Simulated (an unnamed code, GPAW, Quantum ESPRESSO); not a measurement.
# Bands by layer and vacuum level of monolayer Sc2CCl2, part 6 of 7

Aim: the bands that angle-resolved photoemission would see on monolayer Sc2CCl2, and the vacuum level.

unnamed code, Quantum ESPRESSO 7.5 and GPAW 26.7.0; DFT, LDA, plane-wave PAW, default files, scalar-relativistic (the session's first sound run).

So far. Step 4 (Layer-resolved bands, DOS and potential): The largest force component on a free atom is 0.100 eV/Å. The relaxation held a dispersion term that this run leaves out, so the two needn't agree; the term doesn't enter the levels.

## 8. Quantum ESPRESSO: bands

Level of this step: DFT, LDA, plane waves, ultrasoft GBRV pseudopotentials, scalar-relativistic (Quantum ESPRESSO).

The bands are solved at chosen points on the fixed potential, and their plane-wave coefficients give each state's share by layer.

Contents of bands.in:

```
&control
  calculation = 'bands'
  prefix = 'pes'
  outdir = './tmp'
  pseudo_dir = './pp'
  verbosity = 'high'
/
&system
  ibrav = 0
  nat = 5
  ntyp = 3
  ecutwfc = 40.0
  ecutrho = 200.0
  occupations = 'smearing'
  nbnd = 28
  smearing = 'fd'
  degauss = 0.00147
/
&electrons
  conv_thr = 5e-09
  mixing_beta = 0.3
  electron_maxstep = 120
  mixing_mode = 'local-TF'
  diago_full_acc = .true.
/
ATOMIC_SPECIES
Cl 35.4500 cl_lda_v1.4.uspp.F.UPF
Sc 44.9559 sc_lda_v1.uspp.F.UPF
C 12.0110 c_lda_v1.2.uspp.F.UPF
CELL_PARAMETERS angstrom
 3.334859650 -0.000000000 -0.000000000
 -1.667429825 2.888073175 -0.000000000
 -0.000000000 -0.000000000 20.791038569
ATOMIC_POSITIONS crystal
Cl 0.333333333 0.666666667 0.636848720
Sc 0.666666667 0.333333333 0.558224659
C 0.000000000 0.000000000 0.500000000
Sc 0.333333333 0.666666667 0.441775341
Cl 0.666666667 0.333333333 0.363151280
K_POINTS crystal
48
 0.33333333 0.33333333 0.00000000 1
 0.31666667 0.31666667 0.00000000 1
 0.30000000 0.30000000 0.00000000 1
 0.28333333 0.28333333 0.00000000 1
 0.26666667 0.26666667 0.00000000 1
 0.25000000 0.25000000 0.00000000 1
 ! [... 40 more points ...]
 0.36666667 0.26666667 0.00000000 1
 0.35000000 0.30000000 0.00000000 1
```

On the command line:

```sh
> OMP_NUM_THREADS=1 mpirun -n 8 pw.x -nk 8 -in bands.in > bands.out
```

The program printed:

```text
[banner, memory and clock lines left out]
Program PWSCF v.7.5 starts

          URL

     Atomic positions and unit cell read from directory:
     ./tmp/pes.save/

     Message from routine setup:
     using ibrav=0 with symmetry is DISCOURAGED, use correct ibrav instead

     G-vector sticks info

     bravais-lattice index     =            0
     lattice parameter (alat)  =       6.3020  a.u.
     unit-cell volume          =    1351.3210 (a.u.)^3
     number of atoms/cell      =            5
     number of atomic types    =            3
     number of electrons       =        40.00
     number of Kohn-Sham states=           28
     kinetic-energy cutoff     =      40.0000  Ry
     charge density cutoff     =     200.0000  Ry
     Exchange-correlation= SLA  PZ   NOGX NOGC
                           (   1   1   0   0   0   0   0)

     celldm(1)=   6.301971  celldm(2)=   0.000000  celldm(3)=   0.000000
     celldm(4)=   0.000000  celldm(5)=   0.000000  celldm(6)=   0.000000

     crystal axes: (cart. coord. in units of alat)
               a(1) = (   1.000000  -0.000000  -0.000000 )
               a(2) = (  -0.500000   0.866025  -0.000000 )
               a(3) = (  -0.000000  -0.000000   6.234457 )

     reciprocal axes: (cart. coord. in units 2 pi/alat)
               b(1) = (  1.000000  0.577350  0.000000 )
               b(2) = (  0.000000  1.154701  0.000000 )
               b(3) = (  0.000000  0.000000  0.160399 )

     PseudoPot. # 1 for Cl read from file:
     ./pp/cl_lda_v1.4.uspp.F.UPF
     Pseudo is Ultrasoft + core correction, Zval =  7.0
     Generated by new atomic code, or converted to UPF format
     Using radial grid of  909 points,  6 beta functions with:
                l(1) =   0
                l(2) =   0
                l(3) =   1
                l(4) =   1
                l(5) =   2
                l(6) =   2
     Q(r) pseudized with  8 coefficients,  rinner =    1.300   1.300   1.300
                                                       1.300   1.300

     PseudoPot. # 2 for Sc read from file:
     ./pp/sc_lda_v1.uspp.F.UPF
     Pseudo is Ultrasoft + core correction, Zval = 11.0
     Generated by new atomic code, or converted to UPF format
     Using radial grid of  849 points,  6 beta functions with:
                l(1) =   0
                l(2) =   0
                l(3) =   1
                l(4) =   1
                l(5) =   2
                l(6) =   2
     Q(r) pseudized with  6 coefficients,  rinner =    1.200   1.200   1.200
                                                       1.200   1.200

     PseudoPot. # 3 for C  read from file:
     ./pp/c_lda_v1.2.uspp.F.UPF
     Pseudo is Ultrasoft + core correction, Zval =  4.0
     Generated by new atomic code, or converted to UPF format
     Using radial grid of  721 points,  4 beta functions with:
                l(1) =   0
                l(2) =   0
                l(3) =   1
                l(4) =   1
     Q(r) pseudized with  8 coefficients,  rinner =    1.100   1.100   1.100

     atomic species   valence    mass     pseudopotential
     Cl                7.00    35.45000     Cl( 1.00)
     Sc               11.00    44.95590     Sc( 1.00)
     C                 4.00    12.01100     C ( 1.00)

     12 Sym. Ops., with inversion, found

                                    s                        frac. trans.

      isym =  1     identity

 cryst.   s( 1) = (     1          0          0      )
                  (     0          1          0      )
                  (     0          0          1      )

 cart.    s( 1) = (  1.0000000  0.0000000  0.0000000 )
                  (  0.0000000  1.0000000  0.0000000 )
                  (  0.0000000  0.0000000  1.0000000 )

      isym =  2     180 deg rotation - cart. axis [1,0,0]

 cryst.   s( 2) = (     1          0          0      )
                  (    -1         -1          0      )
                  (     0          0         -1      )

 cart.    s( 2) = (  1.0000000  0.0000000  0.0000000 )
                  (  0.0000000 -1.0000000  0.0000000 )
                  (  0.0000000  0.0000000 -1.0000000 )

      isym =  3     120 deg rotation - cryst. axis [0,0,1]

 cryst.   s( 3) = (     0          1          0      )
                  (    -1         -1          0      )
                  (     0          0          1      )

 cart.    s( 3) = ( -0.5000000 -0.8660254  0.0000000 )
                  (  0.8660254 -0.5000000  0.0000000 )
                  (  0.0000000  0.0000000  1.0000000 )

      isym =  4     120 deg rotation - cryst. axis [0,0,-1]

 cryst.   s( 4) = (    -1         -1          0      )
                  (     1          0          0      )
                  (     0          0          1      )

 cart.    s( 4) = ( -0.5000000  0.8660254  0.0000000 )
                  ( -0.8660254 -0.5000000  0.0000000 )
                  (  0.0000000  0.0000000  1.0000000 )

      isym =  5     180 deg rotation - cryst. axis [0,1,0]

 cryst.   s( 5) = (    -1         -1          0      )
[...]
cart.    s( 5) = ( -0.5000000 -0.8660254  0.0000000 )
[...]
isym =  6     180 deg rotation - cryst. axis [1,1,0]

 cryst.   s( 6) = (     0          1          0      )
[...]
cart.    s( 6) = ( -0.5000000  0.8660254  0.0000000 )
[...]
isym =  7     inversion

 cryst.   s( 7) = (    -1          0          0      )
[...]
cart.    s( 7) = ( -1.0000000  0.0000000  0.0000000 )
[...]
isym =  8     inv. 180 deg rotation - cart. axis [1,0,0]

 cryst.   s( 8) = (    -1          0          0      )
[...]
cart.    s( 8) = ( -1.0000000  0.0000000  0.0000000 )
[...]
isym =  9     inv. 120 deg rotation - cryst. axis [0,0,1]

 cryst.   s( 9) = (     0         -1          0      )
[...]
cart.    s( 9) = (  0.5000000  0.8660254  0.0000000 )
[...]
isym = 10     inv. 120 deg rotation - cryst. axis [0,0,-1]

 cryst.   s(10) = (     1          1          0      )
[...]
cart.    s(10) = (  0.5000000 -0.8660254  0.0000000 )
[...]
isym = 11     inv. 180 deg rotation - cryst. axis [0,1,0]

 cryst.   s(11) = (     1          1          0      )
                  (     0         -1          0      )
                  (     0          0          1      )

 cart.    s(11) = (  0.5000000  0.8660254  0.0000000 )
                  (  0.8660254 -0.5000000  0.0000000 )
                  (  0.0000000  0.0000000  1.0000000 )

      isym = 12     inv. 180 deg rotation - cryst. axis [1,1,0]

 cryst.   s(12) = (     0         -1          0      )
[...]
k(    6) = (   0.2500000   0.4330127   0.0000000), wk =   0.0416667
        k(    7) = (   0.2333333   0.4041452   0.0000000), wk =   0.0416667
        k(    8) = (   0.2166667   0.3752777   0.0000000), wk =   0.0416667
        k(    9) = (   0.2000000   0.3464102   0.0000000), wk =   0.0416667
        k(   10) = (   0.1833333   0.3175426   0.0000000), wk =   0.0416667
        k(   11) = (   0.1666667   0.2886751   0.0000000), wk =   0.0416667
        k(   12) = (   0.1500000   0.2598076   0.0000000), wk =   0.0416667
        k(   13) = (   0.1333333   0.2309401   0.0000000), wk =   0.0416667
        k(   14) = (   0.1166667   0.2020726   0.0000000), wk =   0.0416667
        k(   15) = (   0.1000000   0.1732051   0.0000000), wk =   0.0416667
        k(   16) = (   0.0833333   0.1443376   0.0000000), wk =   0.0416667
[...]
cryst. coord.
[...]
k(   41) = (   0.4666667   0.0666667   0.0000000), wk =   0.0416667
        k(   42) = (   0.4500000   0.1000000   0.0000000), wk =   0.0416667
        k(   43) = (   0.4333333   0.1333333   0.0000000), wk =   0.0416667
        k(   44) = (   0.4166667   0.1666667   0.0000000), wk =   0.0416667
        k(   45) = (   0.4000000   0.2000000   0.0000000), wk =   0.0416667
        k(   46) = (   0.3833333   0.2333333   0.0000000), wk =   0.0416667
        k(   47) = (   0.3666667   0.2666667   0.0000000), wk =   0.0416667
        k(   48) = (   0.3500000   0.3000000   0.0000000), wk =   0.0416667

     Dense  grid:    64467 G-vectors     FFT dimensions: (  30,  30, 180)

     Smooth grid:    46179 G-vectors     FFT dimensions: (  25,  25, 160)

     Check: negative core charge=   -0.000002

     The potential is recalculated from file :
     ./tmp/pes.save/charge-density

     negative rho (up, down):  2.760E-02 0.000E+00
     Starting wfcs are   38 randomized atomic wfcs

     Band Structure Calculation
     Davidson diagonalization with overlap

     Computing kpt #:     1  of     6 on this pool

     Computing kpt #:     2  of     6 on this pool

     Computing kpt #:     3  of     6 on this pool

     Computing kpt #:     4  of     6 on this pool

     Computing kpt #:     5  of     6 on this pool

     Computing kpt #:     6  of     6 on this pool

     ethr =  1.25E-11,  avg # of iterations = 64.0

     End of band structure calculation

          k = 0.3333 0.5774 0.0000 (  5682 PWs)   bands (ev):

   -47.6307 -47.6307 -26.7931 -26.7931 -26.7918 -26.6345 -26.5434 -26.5434
   -14.9812 -14.9812  -7.7773  -4.7498  -4.7441  -4.4773  -4.4773  -3.7063
    -3.7063  -1.7052  -1.7052  -0.7945   2.9159   3.3288   3.3288   4.3381
     4.5059   4.5059   5.7577   6.1403

          k = 0.3167 0.5485 0.0000 (  5696 PWs)   bands (ev):

   -47.6328 -47.6288 -26.8088 -26.7956 -26.7733 -26.6319 -26.5513 -26.5356
   -14.9848 -14.9842  -7.7824  -4.7992  -4.7943  -4.4199  -4.3942  -3.7195
    -3.7034  -1.7690  -1.6249  -0.7993   2.8534   3.1357   3.5862   4.3231
     4.4241   4.6097   5.7671   6.0538

          k = 0.3000 0.5196 0.0000 (  5726 PWs)   bands (ev):

   -47.6354 -47.6273 -26.8215 -26.7995 -26.7544 -26.6246 -26.5597 -26.5276
   -14.9956 -14.9945  -7.7989  -4.8727  -4.8675  -4.2893  -4.2519  -3.7457
    -3.7097  -1.8088  -1.5353  -0.8143   2.7543   2.9462   3.8761   4.3040
     4.3358   4.7331   5.7902   5.9409

          k = 0.2833 0.4907 0.0000 (  5726 PWs)   bands (ev):

   -47.6386 -47.6260 -26.8301 -26.8030 -26.7365 -26.6136 -26.5680 -26.5199
   -15.0143 -15.0129  -7.8283  -4.9183  -4.9179  -4.1349  -4.0962  -3.7855
    -3.7243  -1.8233  -1.4382  -0.8392   2.6593   2.7637   4.1430   4.2446
     4.2941   4.8490   5.7630   5.8663

          k = 0.2667 0.4619 0.0000 (  5754 PWs)   bands (ev):

   -47.6421 -47.6251 -26.8346 -26.8045 -26.7202 -26.6004 -26.5753 -26.5127
   -15.0412 -15.0398  -7.8712  -4.9366  -4.9224  -3.9703  -3.9426  -3.8355
    -3.7425  -1.8130  -1.3362  -0.8723   2.5766   2.5910   4.1504   4.2951
     4.3623   4.9354   5.6037   5.9181

          k = 0.2500 0.4330 0.0000 (  5758 PWs)   bands (ev):

   -47.6462 -47.6247 -26.8351 -26.8030 -26.7063 -26.5859 -26.5805 -26.5063
[...]
4.5057   4.9713   5.4131   5.9904

          k = 0.2333 0.4041 0.0000 (  5764 PWs)   bands (ev):

[...]
4.5638   4.9435   5.2082   5.9500

          k = 0.2167 0.3753 0.0000 (  5770 PWs)   bands (ev):

[...]
4.5401   4.8557   5.0005   5.9207

          k = 0.2000 0.3464 0.0000 (  5766 PWs)   bands (ev):

[...]
4.4462   4.7266   4.8036   5.8938

          k = 0.1833 0.3175 0.0000 (  5770 PWs)   bands (ev):

[...]
4.3294   4.5806   4.6296   5.8484

          k = 0.1667 0.2887 0.0000 (  5791 PWs)   bands (ev):

[...]
4.2884   4.4489   4.4792   5.7629

          k = 0.1500 0.2598 0.0000 (  5801 PWs)   bands (ev):

[...]
4.1933   4.3469   4.3668   5.6312

          k = 0.1333 0.2309 0.0000 (  5801 PWs)   bands (ev):

[...]
4.0747   4.2320   4.3137   5.4604

          k = 0.1167 0.2021 0.0000 (  5805 PWs)   bands (ev):

[...]
3.9691   4.1376   4.2620   5.2602

          k = 0.1000 0.1732 0.0000 (  5815 PWs)   bands (ev):

[...]
3.8932   4.0687   4.2061   5.0405

          k = 0.0833 0.1443 0.0000 (  5819 PWs)   bands (ev):

[...]
3.8921   4.0267   4.1472   4.8120

[...]
k = 0.4667 0.3464 0.0000 (  5770 PWs)   bands (ev):

[...]
4.8635   4.8721   5.0260   5.6874

          k = 0.4500 0.3753 0.0000 (  5772 PWs)   bands (ev):

[...]
4.8625   4.8689   5.0462   5.7830

          k = 0.4333 0.4041 0.0000 (  5762 PWs)   bands (ev):

[...]
4.8031   4.8496   5.1404   5.8755

          k = 0.4167 0.4330 0.0000 (  5748 PWs)   bands (ev):

[...]
4.7268   4.8117   5.2896   5.9247

          k = 0.4000 0.4619 0.0000 (  5748 PWs)   bands (ev):

[...]
4.6490   4.7625   5.4756   5.9034

          k = 0.3833 0.4907 0.0000 (  5746 PWs)   bands (ev):

[...]
-15.0047 -15.0023  -7.8098  -5.0519  -4.9881  -4.0693  -4.0383  -3.7669
    -3.7052  -1.8791  -1.3999  -0.8262   2.1945   3.5104   3.8844   4.1544
     4.5766   4.7068   5.6767   5.8493

          k = 0.3667 0.5196 0.0000 (  5732 PWs)   bands (ev):

   -47.6348 -47.6276 -26.8297 -26.7971 -26.7515 -26.6255 -26.5556 -26.5305
   -14.9928 -14.9913  -7.7932  -4.9278  -4.8957  -4.2566  -4.2249  -3.7392
    -3.7050  -1.8323  -1.5177  -0.8101   2.5023   3.3717   3.7084   4.2265
     4.5149   4.6461   5.7999   5.8699

          k = 0.3500 0.5485 0.0000 (  5694 PWs)   bands (ev):

   -47.6327 -47.6289 -26.8114 -26.7935 -26.7731 -26.6320 -26.5504 -26.5363
   -14.9845 -14.9837  -7.7816  -4.8078  -4.8020  -4.4113  -4.3895  -3.7184
    -3.7030  -1.7744  -1.6203  -0.7987   2.7855   3.2691   3.5213   4.3029
     4.4761   4.5797   5.7682   6.0325

     XML data file, pseudopotentials, collected wavefunctions

```

A(k,E), total over k along the path and E. Zero: valence-band maximum.

Values in eV⁻¹, 12 rows by 16 columns, each cell a mean:
```
1.7 1.4 1.3 2.4 3.6 3.7 4.6 4.1 3.3 3.4 3.4 2.2 1.2 1.8 2.6 2.1
1.7 1.8 1.1 0.9 1.3 2.2 2.6 2.3 2.0 1.3 0.2 0.1 0.1 0.1 0.2 1.3
0.1 0.2 0.9 1.2 1.1 0.9 0.5 0.7 1.0 0.7 0.1 0.1 0.1 0.2 0.9 0.1
0.0 0.1 0.1 0.1 0.1 0.1 0.1 0.1 0.1 0.4 0.9 1.0 0.9 0.8 0.1 0.0
0.2 0.2 0.2 0.4 1.0 1.7 1.9 1.9 1.2 1.0 1.0 1.0 1.0 0.5 0.2 0.2
1.5 1.9 2.3 2.4 1.9 1.3 1.0 1.1 1.8 1.9 1.6 1.1 1.0 1.6 1.9 1.6
1.3 1.0 0.6 0.3 0.8 1.8 2.9 2.3 1.3 0.6 0.6 1.0 1.0 1.0 1.0 1.3
0.5 0.5 1.7 2.0 2.7 2.2 1.0 1.6 2.6 2.1 1.9 2.0 2.0 2.0 0.8 0.5
3.5 3.5 2.7 3.6 2.1 1.1 1.0 1.0 1.4 3.1 2.6 1.9 1.8 1.9 3.2 3.4
2.0 1.9 1.5 0.3 0.5 0.9 0.9 0.9 0.8 0.3 1.2 1.8 1.7 1.8 1.9 2.0
0.1 0.1 0.1 0.0 0.0 0.0 0.0 0.0 0.0 0.0 0.1 0.1 0.3 0.2 0.1 0.1
0.1 0.0 0.0 0.0 0.0 0.0 0.0 0.0 0.0 0.0 0.0 0.0 0.0 0.0 0.0 0.1
```
Columns: k along the path (Å⁻¹) from 0 to 2.97; rows upwards: E (eV) from -7.37 to 4.31.

Peaks of A(k,E) at the labelled points: for each region the eleven nearest the zero at most, each over 6 % of that point's highest, and the highest may be left out; weight and spread sum the levels within three half widths or 0.3 eV, so near peaks share levels. Peaks of the spectral function, the first 40 of 66 rows:

| point | weight on | E (eV) | A (1/eV) | weight near the peak | rms spread of levels (eV) |
| --- | --- | --- | --- | --- | --- |
| K | total | -4.63 | 8.652 | 4 | 0.135 |
| K | total | -4.37 | 8.635 | 4 | 0.135 |
| K | total | -3.59 | 8.11 | 2 | 0 |
| K | total | -1.59 | 8.017 | 2 | 0 |
| K | total | -0.67 | 4.022 | 1 | 0 |
| K | total | 3.03 | 4.306 | 1 | 0 |
| K | total | 3.45 | 8.147 | 2 | 0 |
| K | top | -4.63 | 4.246 | 1.95 | 0.135 |
| K | top | -4.37 | 4.17 | 1.95 | 0.135 |
| K | top | -3.59 | 3.906 | 0.965 | 0 |
| K | top | -1.59 | 0.534 | 0.13 | 0 |
| K | top | -0.67 | 0.591 | 0.147 | 0 |
| K | top | 3.03 | 1.412 | 0.335 | 0 |
| K | top | 3.45 | 1.946 | 0.473 | 0 |
| K | middle | -1.59 | 5.572 | 1.398 | 0 |
| K | middle | -0.67 | 1.287 | 0.315 | 0 |
| K | middle | 3.03 | 0.66 | 0.146 | 0 |
| K | middle | 3.45 | 2.094 | 0.52 | 0 |
| Γ | total | -4.85 | 4.013 | 1 | 0 |
| Γ | total | -3.85 | 4.032 | 1 | 0 |
| Γ | total | -2.49 | 8.781 | 4 | 0.115 |
| Γ | total | -2.25 | 8.818 | 4 | 0.115 |
| Γ | total | -1.05 | 4.097 | 1 | 0 |
| Γ | total | 0.01 | 7.942 | 2 | 0 |
| Γ | total | 2.51 | 8.635 | 3 | 0.089 |
| Γ | total | 2.69 | 5.317 | 3 | 0.089 |
| Γ | total | 4.07 | 17.58 | 5 | 0.038 |
| Γ | top | -4.85 | 1.689 | 0.421 | 0 |
| Γ | top | -3.85 | 1.845 | 0.458 | 0 |
| Γ | top | -2.49 | 3.924 | 1.869 | 0.115 |
| Γ | top | -2.25 | 4.285 | 1.869 | 0.115 |
| Γ | top | -1.05 | 1.033 | 0.249 | 0 |
| Γ | top | 0.01 | 1.299 | 0.324 | 0 |
| Γ | top | 2.51 | 2.231 | 0.819 | 0.092 |
| Γ | top | 2.69 | 1.58 | 0.819 | 0.092 |
| Γ | top | 4.07 | 5.578 | 1.595 | 0.039 |
| Γ | middle | -3.85 | 0.29 | 0.072 | 0 |
| Γ | middle | -2.49 | 0.558 | 0.144 | 0.048 |
| Γ | middle | -1.05 | 0.923 | 0.225 | 0 |
| Γ | middle | 0.01 | 3.985 | 1.009 | 0 |

Levels are drawn here with a half width of 0.08 eV, so heights of A(k,E) don't compare between steps with other widths.

[end of part 6 of 7]

[Logs are printed without paths, hosts, clocks, repeated set-up lines and the standing remarks that a program may print on its own settings, such as how far it seeks lower states.]

[Hosts, paths, dates, database ids (printed as entryN), source tags and the programs' standing remarks are cut or masked in the printed files.]

[Maps of the electrostatic potential energy from the unnamed code leave out the sawtooth potential of an applied field or a dipole correction, so their vacuum need not be flat; work functions include it.]
